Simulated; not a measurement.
**Charge state −1 of Li_Si in SiC (P6_3mc)**

Wanted: the geometry of Li_Si at charge −1 in SiC (P6_3mc), and the states that it brings. We take a cell of 108 host atoms with 1 Si taken out and 1 Li put in.

Main program and level: unnamed code; plane-wave PAW DFT, r2SCAN; relaxation and single points of a defect supercell at fixed charge in a uniform background.

### Step 1. Set-up

The cell holds 108 atoms: 53 Si, 54 C and 1 Li. Cell: a = 9.236 Å, b = 9.236 Å, c = 15.108 Å, α = 90.0°, β = 90.0°, γ = 120.0°. It derives from SiC (space group P6_3mc). Nearest the centre at fractional (0.667, 0.667, 0.500): Li101 at 0.00 Å, C71 at 1.89 Å, C107 at 1.89 Å, C59 at 1.89 Å, C104 at 1.89 Å, Si77 at 3.08 Å, Si53 at 3.08 Å, Si5 at 3.08 Å. The cell carries charge −1.

The host's dielectric constants go in as inputs: (7.09, 7.09, 7.35) for the electrons alone, (10.43, 10.43, 10.95) with the ions, computed on the host (DFPT, PBEsol, on the r2SCAN cell), and a cell off the functional's own equilibrium shifts the ionic part.

The cell's shortest repeat is 9.2 Å.

Spin is on, and the cell's moment is fixed at 2 μB.

### Step 2. Relaxing the atoms, r2SCAN

Random displacements of about 0.05 Å break the site symmetry at the start, so that the relaxation can reach a distorted minimum if there is one. Forces are taken at one point at (¼, ¼, ¼). The cell holds 1 electron more than the neutral one, with a uniform background that keeps it neutral on the whole. The moment is locked at 2 μB to get this spin state; other moments, where tried, are runs of their own.

File qm1_M2.relax/input.yaml:

```yaml
crystal:
  lattice:
    - [9.23599493, 0.0, 0.0]
    - [-4.61799746, 7.99860624, 0.0]
    - [0.0, 0.0, 15.1078644]
  atoms:
    - { symbol: Si, position: [0.11111111, 0.22222222, 0.8329854] }
    - { symbol: Si, position: [0.22222222, 0.11111111, 0.3329854] }
[... 2 atom lines left out ...]
    - { symbol: Si, position: [0.0, 0.0, 0.49972248] }
[... 2 atom lines left out ...]
    - { symbol: C, position: [0.0, 0.0, 0.37436694] }
[... 2 atom lines left out ...]
    - { symbol: C, position: [0.22222222, 0.11111111, 0.54152848] }
[... 2 atom lines left out ...]
    - { symbol: Si, position: [0.22222222, 0.44444444, 0.3329854] }
    - { symbol: Si, position: [0.22222222, 0.44444444, 0.66650102] }
[... 7 atom lines left out ...]
    - { symbol: C, position: [0.22222222, 0.44444444, 0.54152848] }
[... 5 atom lines left out ...]
    - { symbol: Si, position: [0.0, 0.66666667, 0.49972248] }
[... 2 atom lines left out ...]
    - { symbol: C, position: [0.0, 0.66666667, 0.37436694] }
    - { symbol: C, position: [0.11111111, 0.88888889, 0.70799668] }
[... 1 atom line left out ...]
    - { symbol: C, position: [0.22222222, 0.77777778, 0.54152848] }
[... 5 atom lines left out ...]
    - { symbol: Si, position: [0.33333333, 0.0, 0.49972248] }
[... 3 atom lines left out ...]
    - { symbol: C, position: [0.44444444, 0.22222222, 0.70799668] }
[... 1 atom line left out ...]
    - { symbol: C, position: [0.55555556, 0.11111111, 0.54152848] }
[... 2 atom lines left out ...]
    - { symbol: Si, position: [0.55555556, 0.44444444, 0.3329854] }
    - { symbol: Si, position: [0.55555556, 0.44444444, 0.66650102] }
[... 1 atom line left out ...]
    - { symbol: Si, position: [0.33333333, 0.33333333, 0.49972248] }
[... 2 atom lines left out ...]
    - { symbol: C, position: [0.33333333, 0.33333333, 0.37436694] }
    - { symbol: C, position: [0.44444444, 0.55555556, 0.70799668] }
    - { symbol: C, position: [0.55555556, 0.44444444, 0.20799668] }
    - { symbol: C, position: [0.55555556, 0.44444444, 0.54152848] }
[... 2 atom lines left out ...]
    - { symbol: Si, position: [0.55555556, 0.77777778, 0.3329854] }
    - { symbol: Si, position: [0.55555556, 0.77777778, 0.66650102] }
[... 1 atom line left out ...]
    - { symbol: Si, position: [0.33333333, 0.66666667, 0.49972248] }
[... 2 atom lines left out ...]
    - { symbol: C, position: [0.33333333, 0.66666667, 0.37436694] }
    - { symbol: C, position: [0.44444444, 0.88888889, 0.70799668] }
    - { symbol: C, position: [0.55555556, 0.77777778, 0.20799668] }
    - { symbol: C, position: [0.55555556, 0.77777778, 0.54152848] }
[... 2 atom lines left out ...]
    - { symbol: Si, position: [0.88888889, 0.11111111, 0.3329854] }
    - { symbol: Si, position: [0.88888889, 0.11111111, 0.66650102] }
[... 1 atom line left out ...]
    - { symbol: Si, position: [0.66666667, 0.0, 0.49972248] }
[... 2 atom lines left out ...]
    - { symbol: C, position: [0.66666667, 0.0, 0.37436694] }
[... 2 atom lines left out ...]
    - { symbol: C, position: [0.88888889, 0.11111111, 0.54152848] }
[... 2 atom lines left out ...]
    - { symbol: Si, position: [0.88888889, 0.44444444, 0.3329854] }
    - { symbol: Si, position: [0.88888889, 0.44444444, 0.66650102] }
[... 1 atom line left out ...]
    - { symbol: Si, position: [0.66666667, 0.33333333, 0.49972248] }
[... 2 atom lines left out ...]
    - { symbol: C, position: [0.66666667, 0.33333333, 0.37436694] }
    - { symbol: C, position: [0.77777778, 0.55555556, 0.70799668] }
[... 1 atom line left out ...]
    - { symbol: C, position: [0.88888889, 0.44444444, 0.54152848] }
[... 2 atom lines left out ...]
    - { symbol: Si, position: [0.88888889, 0.77777778, 0.3329854] }
    - { symbol: Si, position: [0.88888889, 0.77777778, 0.66650102] }
[... 1 atom line left out ...]
    - { symbol: Li, position: [0.66666667, 0.66666667, 0.49972248] }
[... 2 atom lines left out ...]
    - { symbol: C, position: [0.66666667, 0.66666667, 0.37436694] }
    - { symbol: C, position: [0.77777778, 0.88888889, 0.70799668] }
    - { symbol: C, position: [0.88888889, 0.77777778, 0.20799668] }
    - { symbol: C, position: [0.88888889, 0.77777778, 0.54152848] }
    - { symbol: C, position: [0.77777778, 0.88888889, 0.04152848] }
  host:
    repeats: [3, 3, 1]
    atoms:
      - { symbol: Si, position: [0.33333333, 0.66666667, 0.8329854] }
      - { symbol: Si, position: [0.66666667, 0.33333333, 0.3329854] }
      # ... 10 more atoms of the perfect host
total_charge: -1
basis:
  ecutwfc: 500
  xc_grid: 2
hamiltonian:
  xc: r2scan
  pseudopotentials: { kind: paw, paw: { folder: soft_1 } }
kpoints:
  mp_grid: { grid: [1, 1, 1], shift: [0.25, 0.25, 0.25] }
magnetization:
  spin_polarized: true
  initial_magnetization: 2
  spin_locking: { lock_magnetization: hard }
scf:
  occupations: { method: fixed }
  max_iter: 60
output:
  forces: true
  charged_corrections:
    epsilon: [7.09, 7.09, 7.35]
    static_epsilon: [10.43, 10.43, 10.95]
    defect_position: [0.666667, 0.666667, 0.499722]
relax:
  f_tol: 0.02
  max_steps: 80
  random_displacement: { amplitude: 0.05, seed: 143 }
checkpoint:
  write: "../qm1_M2.relax.run"
  compress: false
  write_wavefunctions: true
  write_every: 100000
```

Started as:

```bash
$ dft run input.yaml --threads 4 --pin off --max-ram 15073MiB --backend cpu --events-out ev --progress --plain --runs-dir out
```

Numbers of over 12 decimals in the logs are rounded to 6 here.

The program printed:

```text
[... repeated set-up lines and file paths are left out, and long positions are rounded to six places ...]
Warning: This run holds its total moment fixed (magnetization.spin_locking.lock_magnetization: hard) and mixes its density by anderson or broyden (scf.mixing.algorithm, typed or taken by auto). [...]
Engine: dft, aarch64-unknown-linux-gnu
Pseudopotentials: kind: paw
Pseudopotential: Si, paw, valence charge 4, recommended cutoff 500 eV (meta_gga), soft_1/Si.paw
Pseudopotential: C, paw, valence charge 4, recommended cutoff 500 eV (meta_gga), soft_1/C.paw
Pseudopotential: Li, paw, valence charge 3, recommended cutoff 500 eV (meta_gga), soft_1/Li.paw
Functional definition: r2SCAN
  parameter k0 = 0.174
  parameter k1 = 0.065
  parameter a1 = 4.9479
  exchange = r2scan_x(k0 = k0, k1 = k1, a1 = a1)
  correlation = r2scan_c
Crystal: 108 atoms, lattice volume = 1116.095 Å³
Basis set: ecut = 500 eV, 28399 PW (Γ), exchange–correlation on 144×144×240 points (8 copies of the dense FFT grid, shifted against one another)
Bands: 325, of which v1, the nominal top of the filled ones, is band 216 counted from 1 (215 counted from 0)
Symmetry: 1 space group operations
k-points: 1
Non-local potential: Si, projectors of the file, l = 0: 2, l = 1: 2, l = 2: 1
Non-local potential: C, projectors of the file, l = 0: 2, l = 1: 2, l = 2: 1
Non-local potential: Li, projectors of the file, l = 0: 3, l = 1: 2, l = 2: 1
PAW form: soft (Blöchl's): semilocal exchange-correlation on the pseudo side does not see the compensation charge
PAW frozen core: Si, regenerated for the run's functional (the file was generated under x = pbe(κ = 0.804, μ = 0.219515), c = pbe(β = 0.066725))
PAW frozen core: C, regenerated for the run's functional (the file was generated under x = pbe(κ = 0.804, μ = 0.219515), c = pbe(β = 0.066725))
PAW one-centre angular grid: Si, 302 points (default); XC on 160 Gauss nodes
PAW one-centre angular grid: C, 302 points (default); XC on 219 of its mesh's 2255 points in the sphere
PAW one-centre angular grid: Li, 302 points (default); XC on 295 of its mesh's 2161 points in the sphere
Initial density: superposition of atomic densities (chi_scale 0.1, normalization cell, long waves kept (reshape's long-wave potential 0.22 eV rms))
Starting moments: Σ|m| = 2 μB on 108 of 108 sites
Initial wavefunctions: pseudopotential atomic-orbital guess
Functional: x = r2scan, c = r2scan; τ floored in thin density (d = 2e-4 eV/Å³)
SCF iter   1: F=—  HF=-47755.148305 eV  |F-HF|=—  |Δ(HF+E_count)|=         —  Δρ=7.20e-2 (↑7.20e-2 ↓7.04e-2)  dr2=3.07e2  dr2_τ=7.35e0  dr2_m=3.09e-2  M=2.000 μB ∫|m|=2.003 μB  β_m=1.20  ethr=3.10e-3  ⟨swp⟩=5.0  Hψ=2214  notcnv=0  defer=210
preconditioner: auto → Resta (q_TF=auto, 2.329 Å⁻¹)  ε∞=3.9  [insulator: Δε(μ)=0.069 eV  Ē_g=13.647 eV  n_scr=244 (ndim 8)  ℏωp=23.0 eV  f_vac=0.000  ε∞_Penn≈3.9]
spin=Collinear: Resta preconditioning applied to the charge; magnetization (m = ρ↑ − ρ↓) channel mixes plain (no charge-response kernel on spin).
SCF iter   2: F=—  HF=-47697.699349 eV  |F-HF|=—  |Δ(HF+E_count)|=    5.74e1  Δρ=4.18e-2 (↑4.14e-2 ↓4.18e-2)  dr2=9.28e1  dr2_τ=4.32e-1  dr2_m=2.00e-1  M=2.000 μB ∫|m|=2.453 μB  β_m=1.20  ethr=3.10e-3  ⟨swp⟩=3.0  Hψ=1105  notcnv=0  defer=214  κ⁻¹=1.0e0(r=1)
SCF iter   3: F=—  HF=-47680.980846 eV  |F-HF|=—  |Δ(HF+E_count)|=    1.67e1  Δρ=1.77e-2 (↑1.77e-2 ↓1.74e-2)  dr2=1.09e1  dr2_τ=6.39e-2  dr2_m=8.32e-2  M=2.000 μB ∫|m|=2.614 μB  β_m=1.20  ethr=3.10e-3  ⟨swp⟩=3.5  Hψ=1111  notcnv=0  defer=214  κ⁻¹=9.2e-2(r=2)
SCF iter   4: F=—  HF=-47681.691981 eV  |F-HF|=—  |Δ(HF+E_count)|=   7.11e-1  Δρ=1.06e-2 (↑1.05e-2 ↓1.06e-2)  dr2=2.88e0  dr2_τ=1.56e-2  dr2_m=9.42e-3  M=2.000 μB ∫|m|=2.409 μB  β_m=1.20  ethr=2.53e-3  ⟨swp⟩=3.0  Hψ=974  notcnv=0  defer=214  κ⁻¹=7.2e-3(r=3)
SCF iter   5: F=—  HF=-47682.103645 eV  |F-HF|=—  |Δ(HF+E_count)|=   4.12e-1  Δρ=4.67e-3 (↑4.59e-3 ↓4.67e-3)  dr2=6.03e-1  dr2_τ=3.95e-3  dr2_m=5.54e-3  M=2.000 μB ∫|m|=2.310 μB  β_m=1.20  ethr=6.67e-4  ⟨swp⟩=2.5  Hψ=726  notcnv=0  defer=214  κ⁻¹=2.3e-3(r=4)
SCF iter   6: F=—  HF=-47682.201688 eV  |F-HF|=—  |Δ(HF+E_count)|=   9.80e-2  Δρ=1.51e-3 (↑1.19e-3 ↓1.51e-3)  dr2=7.54e-2  dr2_τ=8.95e-4  dr2_m=6.74e-3  M=2.000 μB ∫|m|=2.293 μB  β_m=1.20  ethr=1.39e-4  ⟨swp⟩=2.5  Hψ=777  notcnv=0  defer=214  κ⁻¹=7.0e-4(r=5)
SCF iter   7: F=—  HF=-47682.218486 eV  |F-HF|=—  |Δ(HF+E_count)|=   1.68e-2  Δρ=1.69e-3 (↑7.57e-4 ↓1.69e-3)  dr2=9.97e-2  dr2_τ=5.98e-4  dr2_m=5.55e-3  M=2.000 μB ∫|m|=2.286 μB  β_m=1.20  ethr=1.74e-5  ⟨swp⟩=2.5  Hψ=780  notcnv=0  defer=214  κ⁻¹=5.8e-5(r=6)
SCF iter   8: F=—  HF=-47682.219704 eV  |F-HF|=—  |Δ(HF+E_count)|=   1.22e-3  Δρ=1.52e-3 (↑7.18e-4 ↓1.52e-3)  dr2=8.59e-2  dr2_τ=4.43e-4  dr2_m=4.13e-3  M=2.000 μB ∫|m|=2.286 μB  β_m=1.20  ethr=1.74e-5  ⟨swp⟩=2.0  Hψ=450  notcnv=0  defer=212  κ⁻¹=4.9e-6(r=7)
SCF iter   9: F=—  HF=-47682.219093 eV  |F-HF|=—  |Δ(HF+E_count)|=   6.11e-4  Δρ=8.46e-4 (↑4.05e-4 ↓8.46e-4)  dr2=1.90e-2  dr2_τ=2.22e-4  dr2_m=1.72e-3  M=2.000 μB ∫|m|=2.288 μB  β_m=1.20  ethr=1.74e-5  ⟨swp⟩=3.0  Hψ=896  notcnv=0  defer=214  κ⁻¹=7.3e-7(r=8)
SCF iter  10: F=—  HF=-47682.220469 eV  |F-HF|=—  |Δ(HF+E_count)|=   1.38e-3  Δρ=3.73e-4 (↑2.84e-4 ↓3.73e-4)  dr2=3.57e-3  dr2_τ=3.11e-5  dr2_m=1.80e-4  M=2.000 μB ∫|m|=2.281 μB  β_m=1.20  ethr=4.40e-6  ⟨swp⟩=3.0  Hψ=1105  notcnv=0  defer=214  κ⁻¹=1.1e-6(r=8)
SCF iter  11: F=—  HF=-47682.220459 eV  |F-HF|=—  |Δ(HF+E_count)|=   9.64e-6  Δρ=2.26e-4 (↑2.09e-4 ↓2.26e-4)  dr2=1.36e-3  dr2_τ=9.40e-6  dr2_m=1.65e-5  M=2.000 μB ∫|m|=2.279 μB  β_m=1.20  ethr=8.26e-7  ⟨swp⟩=2.5  Hψ=864  notcnv=0  defer=213  κ⁻¹=1.6e-5(r=8)
SCF iter  12: F=—  HF=-47682.220838 eV  |F-HF|=—  |Δ(HF+E_count)|=   3.79e-4  Δρ=9.59e-5 (↑6.17e-5 ↓9.59e-5)  dr2=2.21e-4  dr2_τ=3.21e-6  dr2_m=2.39e-5  M=2.000 μB ∫|m|=2.279 μB  β_m=1.20  ethr=3.15e-7  ⟨swp⟩=2.5  Hψ=879  notcnv=0  defer=214  κ⁻¹=4.4e-5(r=8)
SCF iter  13: F=—  HF=-47682.220898 eV  |F-HF|=—  |Δ(HF+E_count)|=   6.07e-5  Δρ=5.87e-5 (↑3.25e-5 ↓5.87e-5)  dr2=9.76e-5  dr2_τ=9.72e-7  dr2_m=7.59e-6  M=2.000 μB ∫|m|=2.279 μB  β_m=1.20  ethr=5.11e-8  ⟨swp⟩=2.5  Hψ=791  notcnv=0  defer=214  κ⁻¹=3.6e-5(r=8)
SCF iter  14: F=—  HF=-47682.220912 eV  |F-HF|=—  |Δ(HF+E_count)|=   1.32e-5  Δρ=1.94e-5 (↑1.31e-5 ↓1.94e-5)  dr2=1.33e-5  dr2_τ=7.22e-8  dr2_m=5.93e-7  M=2.000 μB ∫|m|=2.279 μB  β_m=1.20  ethr=2.26e-8  ⟨swp⟩=2.5  Hψ=863  notcnv=0  defer=214  κ⁻¹=2.0e-5(r=8)
[...]
SCF iter   6: F=—  HF=-47686.780294 eV  |F-HF|=—  |Δ(HF+E_count)|=   4.48e-4  Δρ=2.16e-5 (↑1.47e-5 ↓2.16e-5)  dr2=1.68e-5  dr2_τ=1.58e-7  dr2_m=9.86e-7  M=2.000 μB ∫|m|=2.294 μB  β_m=1.20  ethr=1.41e-8  ⟨swp⟩=2.0  Hψ=876  notcnv=0  defer=206  κ⁻¹=1.2e-3(r=5)
SCF iter   7: F=—  HF=-47686.780295 eV  |F-HF|=—  |Δ(HF+E_count)|=   1.23e-6  Δρ=1.08e-5 (↑9.97e-6 ↓1.08e-5)  dr2=5.13e-6  dr2_τ=2.51e-8  dr2_m=9.22e-8  M=2.000 μB ∫|m|=2.294 μB  β_m=1.20  ethr=3.90e-9  ⟨swp⟩=2.5  Hψ=861  notcnv=0  defer=206  κ⁻¹=2.1e-4(r=6)
SCF iter   8: F=—  HF=-47686.780296 eV  |F-HF|=—  |Δ(HF+E_count)|=   6.20e-7  Δρ=5.09e-6 (↑3.69e-6 ↓5.09e-6)  dr2=6.11e-7  dr2_τ=5.84e-9  dr2_m=3.71e-8  M=2.000 μB ∫|m|=2.294 μB  β_m=1.20  ethr=1.19e-9  ⟨swp⟩=2.0  Hψ=876  notcnv=0  defer=206  κ⁻¹=4.6e-5(r=7)
SCF iter   9: F=—  HF=-47686.780296 eV  |F-HF|=—  |Δ(HF+E_count)|=   2.03e-7  Δρ=3.33e-6 (↑2.66e-6 ↓3.33e-6)  dr2=3.24e-7  dr2_τ=1.50e-9  dr2_m=5.03e-9  M=2.000 μB ∫|m|=2.294 μB  β_m=1.20  ethr=1.42e-10  ⟨swp⟩=2.0  Hψ=860  notcnv=0  defer=206  κ⁻¹=1.3e-5(r=8)
SCF iter  10: F=—  HF=-47686.780296 eV  |F-HF|=—  |Δ(HF+E_count)|=   9.29e-8  Δρ=1.13e-6 (↑1.12e-6 ↓1.13e-6)  dr2=3.70e-8  dr2_τ=4.83e-10  dr2_m=1.39e-9  M=2.000 μB ∫|m|=2.294 μB  β_m=1.20  ethr=2.31e-11  ⟨swp⟩=3.0  Hψ=1861  notcnv=0  κ⁻¹=5.0e-6(r=8)
SCF iter  11: F=-47686.780296 eV  HF=-47686.780296 eV  |F-HF|=3.65e-9  |Δ(HF+E_count)|=   2.24e-8  Δρ=4.57e-7 (↑4.16e-7 ↓4.57e-7)  dr2=5.63e-9  dr2_τ=6.71e-11  dr2_m=2.20e-10  M=2.000 μB ∫|m|=2.294 μB  ethr=8.56e-12  ⟨swp⟩=3.5  Hψ=1419  notcnv=0
SCF 8 converged in 11 iterations: F = -47686.780296 eV  dr2 = 5.63e-9
relax step   8: F+E_penalty+E_count = -47686.78029583 eV  Δ(F+E_penalty+E_count) = -2.336e-3 eV  max|allowed force component| = 1.323e-2 eV/Å  Δτ_max = 0.0136 Å  (11 SCF iters, accepted)
NSCF: frozen V_eff on 1 k-points
the band table was solved once a step of the walk had ended and its energy, with any forces and stress, was formed, with the checks that follow a solve (3462 applications of the Hamiltonian). They found nothing against the state; [...]
iter 1 solved again at ethr=1.30e-12 eV; its pass at ethr=3.10e-3 eV (dr2=5.62e-9 eV) is discarded
SCF iter   1: F=—  HF=-47686.780296 eV  |F-HF|=—  |Δ(HF+E_count)|=         —  Δρ=4.57e-7 (↑4.16e-7 ↓4.57e-7)  dr2=5.62e-9  dr2_τ=6.70e-11  dr2_m=2.20e-10  M=2.000 μB ∫|m|=2.294 μB  β_m=1.20  ethr=1.30e-12  ⟨swp⟩=3.0  Hψ=2342  notcnv=0
SCF iter   2: F=-47686.780296 eV  HF=-47686.780296 eV  |F-HF|=2.04e-9  |Δ(HF+E_count)|=   2.54e-9  Δρ=3.27e-7 (↑3.04e-7 ↓3.27e-7)  dr2=3.34e-9  dr2_τ=2.43e-11  dr2_m=3.45e-11  M=2.000 μB ∫|m|=2.294 μB  ethr=1.30e-12  ⟨swp⟩=3.0  Hψ=1093  notcnv=0
SCF 9 converged in 2 iterations: F = -47686.780296 eV  dr2 = 3.34e-9
NSCF: frozen V_eff on 1 k-points
the band table was solved once a step of the walk had ended and its energy, with any forces and stress, was formed, with the checks that follow a solve (2105 applications of the Hamiltonian). They found nothing against the state; [...]
SCF converged after 2 iterations
Stability not checked: this state was not tested for a lower state beside it, because the mixer in use, unlike msr1, does not test its closes by its own steps (another_mixer; see scf.mixing.algorithm and scf.lower_state_search)
Magnetization: 2.0000 μB (217.0000 up, 215.0000 down)
Absolute magnetization: 2.2986 μB (∫|ρ↑−ρ↓|, with the PAW one-centre terms)
Spin contamination: 0.0166 ħ² per cell (⟨S²⟩ above its minimum at these occupations)
Per-site moments (μB) at R_I (Å): [(3.197523452473216e-6, 0.776193), (-0.000552845, 0.774746), (-0.000477749, 0.776476), [... 105 left out ...]
Free energy (F): -47686.780296 eV
Harris-Foulkes:  -47686.780296 eV  (|F-HF|=2.04e-9)
Internal energy: -47686.780296 eV  (E = F + TS)
E sigma→0 (E₀):  -47686.780296 eV
Fermi energy:    9.613893 (↑ 9.497033, ↓ 9.613893) eV
--- Per-component energies (eV) ---
  E_band       = 1246.857513
  E_kinetic    = 7200.436295
  E_local      = -5287.094276  (includes V_loc(G=0)·N_el)
  E_nonlocal   = 2345.608585
  E_hartree    = 1777.205165
  E_xc         = -5443.502449
  E_vxc        = -6336.748067  (∫ρ·V_xc dr)
  E_paw        = -32982.076040  (= ΣΔE_a)
  E_vpaw       = -525.129532  (= ΣTr[D̂ρ^β])
  E_aug_tail   = 0.000925  (compensation charges beyond the density's cutoff)
  E_vtau       = 295.373262  (kinetic-family band-sum trace: ∫τ·v_τ [+ j·A + Jᵃ·Aᵃ] dr)
  E_ewald      = -15291.969757
  E_core_change = -5.388744  (= ΣΔE_core)
  E_smearing   = -0.000000  (= −TS)
  E_closure    = -0.000000  (closes the sum)
  E_deformation_potential = -18.002707  (in the stress; not in F)
  Σ components = -47686.780296   (vs F -47686.780296, Δ=0.00e0)
--- Forces (eV/Å), atoms counted from 1 ---
  atom   1  Si    -0.00289872     0.00133205    -0.00614657
  atom   2  Si     0.00081569     0.00032720     0.00448663
  [... 2 atoms left out ...]
  atom   5  Si     0.00259446     0.01211856    -0.00120284
  [... 23 atoms left out ...]
  atom  29  Si     0.00336798    -0.00351720    -0.00187810
  [... 23 atoms left out ...]
  atom  53  Si    -0.00948401    -0.00447219     0.00308029
  [... 5 atoms left out ...]
  atom  59  C      0.00555610     0.01055236     0.00538258
  [... 5 atoms left out ...]
  atom  65  Si    -0.00193922    -0.00151292     0.00614575
  [... 5 atoms left out ...]
  atom  71  C      0.00031624     0.00174910    -0.00602688
  [... 5 atoms left out ...]
  atom  77  Si     0.00458791     0.00214163     0.00630571
  [... 23 atoms left out ...]
  atom 101  Li     0.00099906    -0.00348455    -0.01245905
  [... 2 atoms left out ...]
  atom 104  C      0.00324888     0.00318158    -0.00019485
  [... 2 atoms left out ...]
  atom 107  C     -0.00066879    -0.00952791     0.00346183
  [... 1 atom left out ...]
  max |Σ_I F_I| component: 8.88e-2 eV/Å
--- Charged-cell corrections in eV (Makov–Payne, q = -1.000 e, ε = [10.430, 10.430, 10.950]) ---
  F (periodic)     = -47686.780296  (uncorrected; the corrections below are reported, never added to it)
  E_corr1          = +0.166523  (monopole, q²α_M/2ε̄L, of the cell on which ε is isotropic)
  F Makov-Payne    = -47686.613773  (F + E_corr1; no measured alignment; for a localised charge, not one spread in a band: unchecked)
  no potential alignment in this run, which stands beside a crystal: run the host's input off dft write-host-input, and read the two finished runs by dft place-levels (neither reads a slab, a wire or a sheet, whose cell leaves a vacuum)
--- Band table (eV) ---
  k-point 0 ↑: bands = ["-35.1508", "-6.6120", "-6.2656", "-6.1433", [... 317 left out ...] "18.0080", "18.0506", "18.0986", "18.1226"]
  k-point 0 ↓: bands = ["-35.1158", "-6.6020", "-6.2457", "-6.1340", [... 317 left out ...] "18.0201", "18.0669", "18.1119", "18.1408"]
--- Relaxed structure (8 steps of the walk, 7 accepted, 0 SCFs on fresh bases) ---
  F+E_penalty+E_count = -47686.78029583 eV   max|allowed force component| = 1.323e-2 eV/Å
  atoms:
    - { symbol: Si, position: [0.111547, 0.221634, 0.832661] }
    - { symbol: Si, position: [0.221572, 0.111337, 0.333459] }
    [... 2 atoms left out ...]
    - { symbol: Si, position: [-0.000851, -0.002188, 0.500638] }
    [... 23 atoms left out ...]
    - { symbol: Si, position: [-0.003002, 0.668638, 0.500476] }
    [... 23 atoms left out ...]
    - { symbol: Si, position: [0.334990, 0.333849, 0.500474] }
    [... 5 atoms left out ...]
    - { symbol: C, position: [0.545454, 0.427988, 0.543813] }
    [... 5 atoms left out ...]
    - { symbol: Si, position: [0.332039, 0.665716, 0.499778] }
    [... 5 atoms left out ...]
    - { symbol: C, position: [0.543802, 0.789364, 0.545775] }
    [... 5 atoms left out ...]
    - { symbol: Si, position: [0.667532, 0.001108, 0.499761] }
    [... 23 atoms left out ...]
    - { symbol: Li, position: [0.668237, 0.665916, 0.503134] }
    [... 2 atoms left out ...]
    - { symbol: C, position: [0.665849, 0.666738, 0.362364] }
    [... 2 atoms left out ...]
    - { symbol: C, position: [0.904803, 0.787619, 0.543930] }
    [... 1 atom left out ...]
```

It took 12 min on 4 threads of Arm Neoverse V1, shared host; peak memory 5.3 GiB.

(Continued in part 2 of 2.)

[Logs are printed without paths, hosts, clocks, repeated set-up lines and the standing remarks that a program may print on its own settings, such as how far it seeks lower states.]

[Hosts, paths, dates, database ids (printed as entryN), source tags and the programs' standing remarks are cut or masked in the printed files.]

[A defect's name tells the site on which it was built; relaxed atoms can leave that site.]

[For some hosts the program warned that the k-mesh of the response run may be too coarse for force constants and the static dielectric constant; such warnings are not shown here.]
